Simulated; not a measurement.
# Zr_Be in BeH2 (Ibam), charge 0, part 2 of 2

One charge state (0) of a substitutional impurity in BeH2 (Ibam), run in a cell of 72 host atoms with 1 Be taken out and 1 Zr put in.

Plane-wave PAW DFT, PBEsol; relaxation and single points of a defect supercell.

So far: Starting point; Geometry, PBEsol.

### Step 3. Single point on the relaxed structure

Level of this step: plane-wave PAW DFT, PBEsol; single point of a neutral defect supercell on the structure relaxed with PBEsol; PAW set soft_1.

This run also reports how far each state near the gap is spread.

File q0.point/input.yaml:

```yaml
crystal:
  checkpoint: "../q0.relax.run"
  host: checkpoint
basis:
  ecutwfc: 420
  xc_grid: 2
hamiltonian:
  xc: pbesol
  pseudopotentials: { kind: paw, paw: { folder: soft_1 }, xc_functional: pbe }
kpoints:
  mp_grid: { grid: [1, 1, 1] }
scf:
  occupations: { method: fixed }
  max_iter: 80
output:
  forces: true
  eigenvalues: true
  charged_corrections:
    epsilon: [3.63, 3.74, 3.59]
    static_epsilon: [4.37, 5.16, 5.26]
    defect_position: [0.125, 0.625, 0.875]
  eigenstates: { localisation: true }
  populations: true
  band_densities: [{ bands: [v1, v1] }, { bands: [c1, c1] }]
  write_density: true
  write_potential: true
  volumetric_format: npy
checkpoint:
  read: "../q0.relax.run"
  write: "../q0.point.run"
  compress: false
  write_wavefunctions: false
  write_every: 100000
```

Run with:

```bash
dft run input.yaml --threads 4 --pin off --max-ram 15073MiB --backend cpu --events-out ev --progress --plain --runs-dir out
```

Numbers of over 12 decimals in the logs are rounded to 6 here.

The log of the run:

```text
[...]
crystal.checkpoint: the structure is that of <dir>, a `relax` run, at its step 18: its result, under pbesol at a charge of 0 e; 72 atoms read, 0 with a starting moment; crystal.structure_sha256 for this input is
[...]
Crystal: 72 atoms, lattice volume = 527.078 Å³
Basis set: ecut = 420 eV, 10297 PW (Γ), exchange–correlation on 160×120×144 points (8 copies of the dense FFT grid, shifted against one another)
Bands: 125, of which v1, the nominal top of the filled ones, is band 53 counted from 1 (52 counted from 0)
Symmetry: 1 space group operations
[...]
k-points: 1
[...]
Stability of the state it starts from, as read at its close in the unpolarized treatment: not read negative (Ritz values of 1 − χ₀K, real part plus size of imaginary part, from 1.1 to 1.3, by its mixing steps under no symmetry)
[...]
SCF iter   1: F=—  HF=-6957.897680 eV  |F-HF|=—  |Δ(HF+E_count)|=         —  Δρ=2.92e-6  dr2=6.21e-8  ethr=1.85e-10  ⟨swp⟩=3.0  Hψ=262  notcnv=0
[...]
SCF iter   2: F=-6957.897680 eV  HF=-6957.897680 eV  |F-HF|=1.73e-8  |Δ(HF+E_count)|=   2.51e-8  Δρ=1.83e-6  dr2=2.36e-8  ethr=5.86e-11  ⟨swp⟩=7.0  Hψ=391  notcnv=0
SCF 1 converged in 2 iterations: F = -6957.897680 eV  dr2 = 2.36e-8
[...]
SCF converged after 2 iterations
Free energy (F): -6957.897680 eV
[...]
Internal energy: -6957.897680 eV  (E = F + TS)
E sigma→0 (E₀):  -6957.897680 eV
Fermi energy:    2.712635 eV
[...]
--- Forces (eV/Å), atoms counted from 1 ---
  atom   1  Be    -0.00040355     0.00213044    -0.00191769
  atom   2  Be    -0.00183494     0.00286006    -0.00370921
  [... 2 atoms left out ...]
  atom   5  Zr    -0.01101078     0.00100560    -0.00235860
  [... 7 atoms left out ...]
  atom  13  Be     0.00222687     0.00666203     0.00692357
  [... 14 atoms left out ...]
  atom  28  H      0.00313027    -0.00168673     0.00524378
  [... 4 atoms left out ...]
  atom  33  H      0.00461821     0.00328917    -0.00339431
  [... 3 atoms left out ...]
  atom  37  H     -0.00019212     0.00315606     0.00403034
  [... 6 atoms left out ...]
  atom  44  H      0.00524520     0.00107975    -0.00499627
  [... 1 atom left out ...]
  atom  46  H     -0.00494766    -0.00110354    -0.00196448
  [... 2 atoms left out ...]
  atom  49  H     -0.00391566     0.00230641     0.00207112
  [... 3 atoms left out ...]
  atom  53  H      0.00413296    -0.00124033     0.00400365
  [... 11 atoms left out ...]
  atom  65  H      0.00107985    -0.00210856    -0.00008684
  [... 7 atoms left out ...]
  max |Σ_I F_I| component: 1.67e-5 eV/Å
--- Band table (eV) ---
[...]
--- Löwdin populations: 72 sites ---
  site symbol       q [e]
     0     Be      0.5799
     1     Be      0.5824
  [... 2 atoms left out ...]
     4     Zr     11.9728
  [... 7 atoms left out ...]
    12     Be      0.5679
  [... 14 atoms left out ...]
    27      H      1.3713
  [... 4 atoms left out ...]
    32      H      1.3647
  [... 3 atoms left out ...]
    36      H      1.3713
  [... 6 atoms left out ...]
    43      H      1.5009
  [... 1 atom left out ...]
    45      H      1.5273
  [... 2 atoms left out ...]
    48      H      1.5273
  [... 3 atoms left out ...]
    52      H      1.5010
  [... 11 atoms left out ...]
    64      H      1.3646
  [... 7 atoms left out ...]
  spilling = 0.056501 (of n_electrons = 106.000000)
--- Band densities, each state counted as filled ---
  window                                       electrons  max residual (eV)  cut levels
  bands: [v1, v1]                               2.000000             1.0e-9           0
  bands: [c1, c1]                               2.000000             5.5e-5           0
```

It took 1.9 s on 4 threads of Arm Neoverse V1, shared host; peak memory 0.62 GiB; 6.4 s of CPU time.

From eigenstates.tsv, first k-point; energies on the run's zero. The participation number counts the atoms that a state is spread over, of 72; bands count from 0.

```tsv
spin	band	energy (eV)	occupation	participation	largest share on	share
both	47	-0.859	2.00	39.8	H31	0.05
both	48	-0.782	2.00	45.5	H64	0.04
both	49	-0.572	2.00	33.9	H65	0.07
both	50	-0.519	2.00	17.1	H37	0.13
both	51	0.139	2.00	17.4	H38	0.11
both	52	2.713	2.00	8.1	Zr5	0.32
both	53	3.956	0.00	9.1	Zr5	0.30
both	54	4.073	0.00	12.9	Zr5	0.24
both	55	4.373	0.00	15.3	Zr5	0.22
both	56	4.718	0.00	53.4	Zr5	0.07
both	57	4.947	0.00	33.2	Zr5	0.12
```

Under PBEsol at the zone centre alone, the highest filled state is spread over 8 of 72 atoms, and the lowest empty one, 1.24 eV above it, is spread over 9 of 72 atoms.

Löwdin populations of the atoms near the centre, and their excess over far atoms of the same element, which can also hold differences between inequivalent host sites (the log counts sites from 0):

```tsv
atom	distance from the centre (Å)	electrons	excess
Zr5	0.51	11.973	-
H65	1.54	1.365	-0.226
H33	1.55	1.365	-0.226
H28	2.18	1.371	-0.220
H37	2.18	1.371	-0.220
H44	2.28	1.501	-0.090
H53	2.28	1.501	-0.090
H49	2.35	1.527	-0.064
```

Smooth density of the highest filled band in the ac plane at fractional y = 0.625, through the centre, with atoms of Be and Zr and H within 0.45 Å of it.

Ten steps, logarithmic in the rise over the least value, from '0' (0.00 Å⁻³) to '9' (0.35 Å⁻³), each cell a mean:
```
997886310000000000000000001114678
787686300000000000000000000001345
334565111100000000000000000000012
002564233320000000000000000000000
012464144432000100000000000001110
112344224443200010000000000000111
112233202333210000000000000000011
111122210233210000000000000000000
011111110022210000000000000000000
000000000001100000000000000000000
000000000000000000000000000000000
100000000000000000000000000000111
110000000000000011000000000000011
111000000000000011100000000000000
001000000011100011110000000000000
000000000001100001111000000000110
100000000000000001122100011000122
221000000000000000122210011110012
332100000000000000012332012222012
333210000000000000012344112344311
244431000000000000001233202455541
145543100000000000000112212456665
635654210000000000000001111356788
976765320000000000000000012146789
```
Columns run along a (11.6 Å), rows up along c (9.6 Å). Atoms in or near the plane, at fractional coordinates: Be at (0.13, 0.38), Zr at (0.06, 0.94), Be at (0.40, 0.27), Be at (0.81, 0.01), H at (0.72, 0.16), H at (0.29, 0.64), H at (0.41, 0.77), H at (0.00, 0.59), H at (0.50, 0.09).

Smooth density of the lowest empty band in the ac plane at fractional y = 0.625, through the centre, with atoms of Be and Zr and H within 0.45 Å of it.

Ten steps, logarithmic in the rise over the least value, from '0' (0.00 Å⁻³) to '9' (0.39 Å⁻³), each cell a mean:
```
058986421100000000000000000010000
036764321110000000000000000011100
026997311111000000000000000001110
002699741001100000000000000000011
110157752000100000000000000000000
001002342100000000001000000000000
000111011000000000001000000000000
000011111000000000000000000000000
100001122221000000000100000000000
110000112332110000000110000110000
011000012233211000000111100111100
000000001222211100000111110122210
000000001112111110000011221012221
100000000111111110000011222211222
100000000111100000000001222221122
100000000111100000000000122232111
000000000011100000000000112222210
000000000001100000000000011122211
000000000000000000000000000111100
111000000000000000000000000000001
433210000000000000000000000000023
665421000000000000000000000000024
788643110000000000000000000000014
589974311000000000000000000000001
```
Columns run along a (11.6 Å), rows up along c (9.6 Å). Atoms in or near the plane, at fractional coordinates: Be at (0.13, 0.38), Zr at (0.06, 0.94), Be at (0.40, 0.27), Be at (0.81, 0.01), H at (0.72, 0.16), H at (0.29, 0.64), H at (0.41, 0.77), H at (0.00, 0.59), H at (0.50, 0.09).

Electrostatic potential energy in the ac plane at fractional y = 0.625, through the centre, with atoms of Be and Zr and H within 0.45 Å of it. With pseudopotentials it is smooth inside the atoms' cores, unlike the true potential.

Values in eV, 13 rows by 16 columns, each cell a mean:
```
-22 -32 -19   2   3   3   4   6   6   6   6   6   1 -21 -15   0
 -5 -27 -32 -10   2  -2   1   5   6   6   6   6   5   2  -2   1
  4  -3 -16 -10   2  -1  -2   4   6   6   6   6   5   4   2   3
  5   5   3  -2   2   5   3   4   5   6   6   6   6   5   1   1
 -1   6   6   1  -7   3   6   6   6   6   6   6   6   6   4  -2
-13   2   6   6   1  -1   4   6   6   6   6   6   5   4   5   3
 -2  -6   3   6   4   1   1   5   6   6   6   6   4   0   1   4
 -1 -25 -19   2   2   0   2   5   6   6   6   6   5   1  -6  -1
  1  -8 -28  -9   0 -19 -14   3   6   6   6   6   6   4  -1  -6
  2   4  -1  -3   2  -9 -30 -10   5   6   3   5   6   6   4   1
  4   6   6   5   5   4  -5  -9   2   6   0 -10   4   6   5   2
  0   4   6   6   6   6   6   0 -13   4   6  -1  -5   1   5   1
-19 -13   2   5   5   5   6   6  -2   2   6   4 -14 -24  -2  -1
```
Columns run along a (11.6 Å; values clipped at the 3rd and 97th percentile), rows up along c (9.6 Å). Atoms in or near the plane, at fractional coordinates: Be at (0.13, 0.38), Zr at (0.06, 0.94), Be at (0.40, 0.27), Be at (0.81, 0.01), H at (0.72, 0.16), H at (0.29, 0.64), H at (0.41, 0.77), H at (0.00, 0.59), H at (0.50, 0.09).

### Step 4. Single point

File q0.s4/input.yaml:

```yaml
crystal:
  checkpoint: "../q0.relax.run"
  host: checkpoint
basis:
  ecutwfc: 420
  xc_grid: 2
hamiltonian:
  xc: pbesol
  pseudopotentials: { kind: paw, paw: { folder: soft_1 }, xc_functional: pbe }
kpoints:
  mp_grid: { grid: [1, 1, 1] }
scf:
  occupations: { method: fixed }
  max_iter: 80
  eigensolver: { kind: davidson }
output:
  forces: true
  eigenvalues: true
  charged_corrections:
    epsilon: [3.63, 3.74, 3.59]
    static_epsilon: [4.37, 5.16, 5.26]
    defect_position: [0.125, 0.625, 0.875]
checkpoint:
  write: "../q0.s4.run"
  compress: false
  write_wavefunctions: false
  write_every: 100000
```

The log of the run:

```text
[...]
davidson cushion auto → on  (no smearing: the cushion is to keep the highest requested band from converging to the state above it; pin scf.eigensolver.cushion to override)
Crystal: 72 atoms, lattice volume = 527.078 Å³
Basis set: ecut = 420 eV, 10297 PW (Γ), exchange–correlation on 160×120×144 points (8 copies of the dense FFT grid, shifted against one another)
Bands: 125, of which v1, the nominal top of the filled ones, is band 53 counted from 1 (52 counted from 0)
Symmetry: 1 space group operations
[...]
k-points: 1
[...]
SCF iter   1: F=—  HF=-6970.254482 eV  |F-HF|=—  |Δ(HF+E_count)|=         —  Δρ=8.63e-2  dr2=3.54e1  ethr=1.00e-1  ⟨swp⟩=6.0  Hψ=540  notcnv=0
[...]
SCF iter   3: F=—  HF=-6957.906216 eV  |F-HF|=—  |Δ(HF+E_count)|=    3.12e0  Δρ=5.44e-3  dr2=2.96e-1  ethr=2.01e-4  ⟨swp⟩=7.0  Hψ=336  notcnv=0
[...]
--- Forces (eV/Å), atoms counted from 1 ---
  atom   1  Be    -0.00040613     0.00212426    -0.00192071
  atom   2  Be    -0.00184036     0.00284759    -0.00371514
  [... 2 atoms left out ...]
  atom   5  Zr    -0.01088912     0.00107847    -0.00225423
  [... 7 atoms left out ...]
  atom  13  Be     0.00220468     0.00670097     0.00692658
  [... 14 atoms left out ...]
  atom  28  H      0.00313161    -0.00168188     0.00524358
  [... 4 atoms left out ...]
  atom  33  H      0.00462673     0.00330365    -0.00337663
  [... 3 atoms left out ...]
  atom  37  H     -0.00019664     0.00313999     0.00402639
  [... 6 atoms left out ...]
  atom  44  H      0.00526555     0.00107151    -0.00496464
  [... 1 atom left out ...]
  atom  46  H     -0.00490659    -0.00112440    -0.00196855
  [... 2 atoms left out ...]
  atom  49  H     -0.00390390     0.00231398     0.00207433
  [... 3 atoms left out ...]
  atom  53  H      0.00413018    -0.00120852     0.00399282
  [... 11 atoms left out ...]
  atom  65  H      0.00106673    -0.00211048    -0.00006096
  [... 7 atoms left out ...]
  max |Σ_I F_I| component: 3.93e-5 eV/Å
--- Band table (eV) ---
[...]
[key lines of the parts left out:]
SCF converged after 9 iterations
Free energy (F): -6957.897680 eV
Fermi energy:    2.712608 eV
```

Elapsed: 2.8 s, on 4 threads; peak memory 0.7 GiB.

In the SCF lines HF is the Harris–Foulkes energy and dr2 the Hartree energy of the density residual, in eV; the loop may stop once dr2 is under the threshold and the program's other checks hold. Hψ counts applications of the Hamiltonian.

### Step 5. Single point on the relaxed structure

q0.s5/input.yaml, as its differences from q0.s4/input.yaml of step 4:

```diff
@@ -14,3 +14,3 @@
   max_iter: 80
-  eigensolver: { kind: davidson }
+  mixing: { algorithm: broyden }
 output:
@@ -23,3 +23,3 @@
 checkpoint:
-  write: "../q0.s4.run"
+  write: "../q0.s5.run"
   compress: false
```

The log of the run:

```text
[...]
Crystal: 72 atoms, lattice volume = 527.078 Å³
Basis set: ecut = 420 eV, 10297 PW (Γ), exchange–correlation on 160×120×144 points (8 copies of the dense FFT grid, shifted against one another)
Bands: 125, of which v1, the nominal top of the filled ones, is band 53 counted from 1 (52 counted from 0)
Symmetry: 1 space group operations
[...]
k-points: 1
[...]
SCF iter   1: F=—  HF=-6970.328145 eV  |F-HF|=—  |Δ(HF+E_count)|=         —  Δρ=8.63e-2  dr2=3.54e1  ethr=3.10e-3  ⟨swp⟩=4.0  Hψ=477  notcnv=0  defer=69
[...]
SCF iter  10: F=-6957.897680 eV  HF=-6957.897680 eV  |F-HF|=6.43e-9  |Δ(HF+E_count)|=   9.40e-8  Δρ=1.39e-6  dr2=1.20e-8  ethr=9.43e-11  ⟨swp⟩=5.0  Hψ=221  notcnv=0
SCF 1 converged in 10 iterations: F = -6957.897680 eV  dr2 = 1.20e-8
[...]
SCF converged after 10 iterations
[...]
--- Forces (eV/Å), atoms counted from 1 ---
  atom   1  Be    -0.00040485     0.00212351    -0.00192034
  atom   2  Be    -0.00184039     0.00285106    -0.00371273
  [... 2 atoms left out ...]
  atom   5  Zr    -0.01099645     0.00102831    -0.00235930
  [... 7 atoms left out ...]
  atom  13  Be     0.00222696     0.00666504     0.00693986
  [... 14 atoms left out ...]
  atom  28  H      0.00311434    -0.00168834     0.00521869
  [... 4 atoms left out ...]
  atom  33  H      0.00460882     0.00329374    -0.00337499
  [... 3 atoms left out ...]
  atom  37  H     -0.00018619     0.00316919     0.00403892
  [... 6 atoms left out ...]
  atom  44  H      0.00523151     0.00107340    -0.00498808
  [... 1 atom left out ...]
  atom  46  H     -0.00493329    -0.00111362    -0.00197175
  [... 2 atoms left out ...]
  atom  49  H     -0.00388914     0.00231204     0.00206370
  [... 3 atoms left out ...]
  atom  53  H      0.00412126    -0.00122795     0.00400459
  [... 11 atoms left out ...]
  atom  65  H      0.00107709    -0.00209911    -0.00008785
  [... 7 atoms left out ...]
  max |Σ_I F_I| component: 1.85e-5 eV/Å
--- Band table (eV) ---
[...]
[key lines of the parts left out:]
Free energy (F): -6957.897680 eV
Fermi energy:    2.712632 eV
```

Wall time 2.8 s (4 threads); peak memory 0.64 GiB; 9.8 s of CPU time.

### Step 6. A series in threads

q0.s0/input.yaml, as its differences from q0.s5/input.yaml of step 5:

```diff
@@ -14,3 +14,2 @@
   max_iter: 80
-  mixing: { algorithm: broyden }
 output:
@@ -23,3 +22,3 @@
 checkpoint:
-  write: "../q0.s5.run"
+  write: "../q0.s0.run"
   compress: false
```

Single points on the same structure, on Arm Neoverse V1, shared host:

```tsv
setting	threads	energy less the last (eV)	largest force (eV/Å)	SCF cycles	time	peak memory (GiB)
1	1	0.0000	0.011	9	7.7 s	0.62
2	2	0.0000	0.011	9	4.2 s	0.63
4	4	0.0000	0.011	9	2.6 s	0.64
8	4	0.0000	0.011	9	2.4 s	0.64
```

From the caveats of place-levels on the PBEsol run of this state at the zone centre alone, each cut to its opening words:

- charge 0: its only k-point is the zone centre, where a defect's energies can be off by tenths of an eV or more
- charge 0: its alignment with the host at atomic sites is doubtful: the mean over the far sites moves by +0.1666 eV from their farther parts to their nearer, more than [...]

### Step 7. Results

```json
{
  "charge": "0",
  "total moment": "none, the run has no spin polarisation",
  "energy gained in the first finished relaxation of this state as set up": "12.20 eV, from the randomly displaced start",
  "largest displacement from the ideal sites": "0.83 Å",
  "neighbours of Zr5": "H 1.90, H 1.90, H 1.95, H 1.95, H 2.17, H 2.17 Å",
  "move of Zr5 off its site": "0.52 Å",
  "highest filled state at the first k-point": "spread over 8 of 72 atoms",
  "lowest empty state at the first k-point": "1.24 eV above it, spread over 9 of 72 atoms"
}
```

At charge 0 the cell relaxes by 12.20 eV from its start (a figure that depends in part on that start) in its first finished relaxation; after the last one (PBEsol) atoms stand up to 0.83 Å from the ideal sites; at the first k-point the highest filled state is spread over 8 of 72 atoms and the lowest empty one lies 1.24 eV above it. place-levels (PBEsol) holds charge 0 at 0 μB, and puts (+1/0) at 2.80 eV and (0/−1) at 4.38 eV above the valence top, with a gap of 4.98 eV. The energy fell by 12.204 eV from the randomly displaced start; against the sites as typed, H37 ends farthest off, by 0.83 Å, once the mean shift is taken out. Limits: sampling at the zone centre alone can move energies of charged and open-shell states by tenths of an eV or more in cells of this size; the images are only 8.0 Å apart; PBEsol makes the gap too small and tends to spread out bound carriers.

[Logs are printed without paths, hosts, clocks, repeated set-up lines and the standing remarks that a program may print on its own settings, such as how far it seeks lower states.]

[Hosts, paths, dates, database ids (printed as entryN), source tags and the programs' standing remarks are cut or masked in the printed files.]

[A defect's name tells the site on which it was built; relaxed atoms can leave that site.]

[For some hosts the program warned that the k-mesh of the response run may be too coarse for force constants and the static dielectric constant; such warnings are not shown here.]
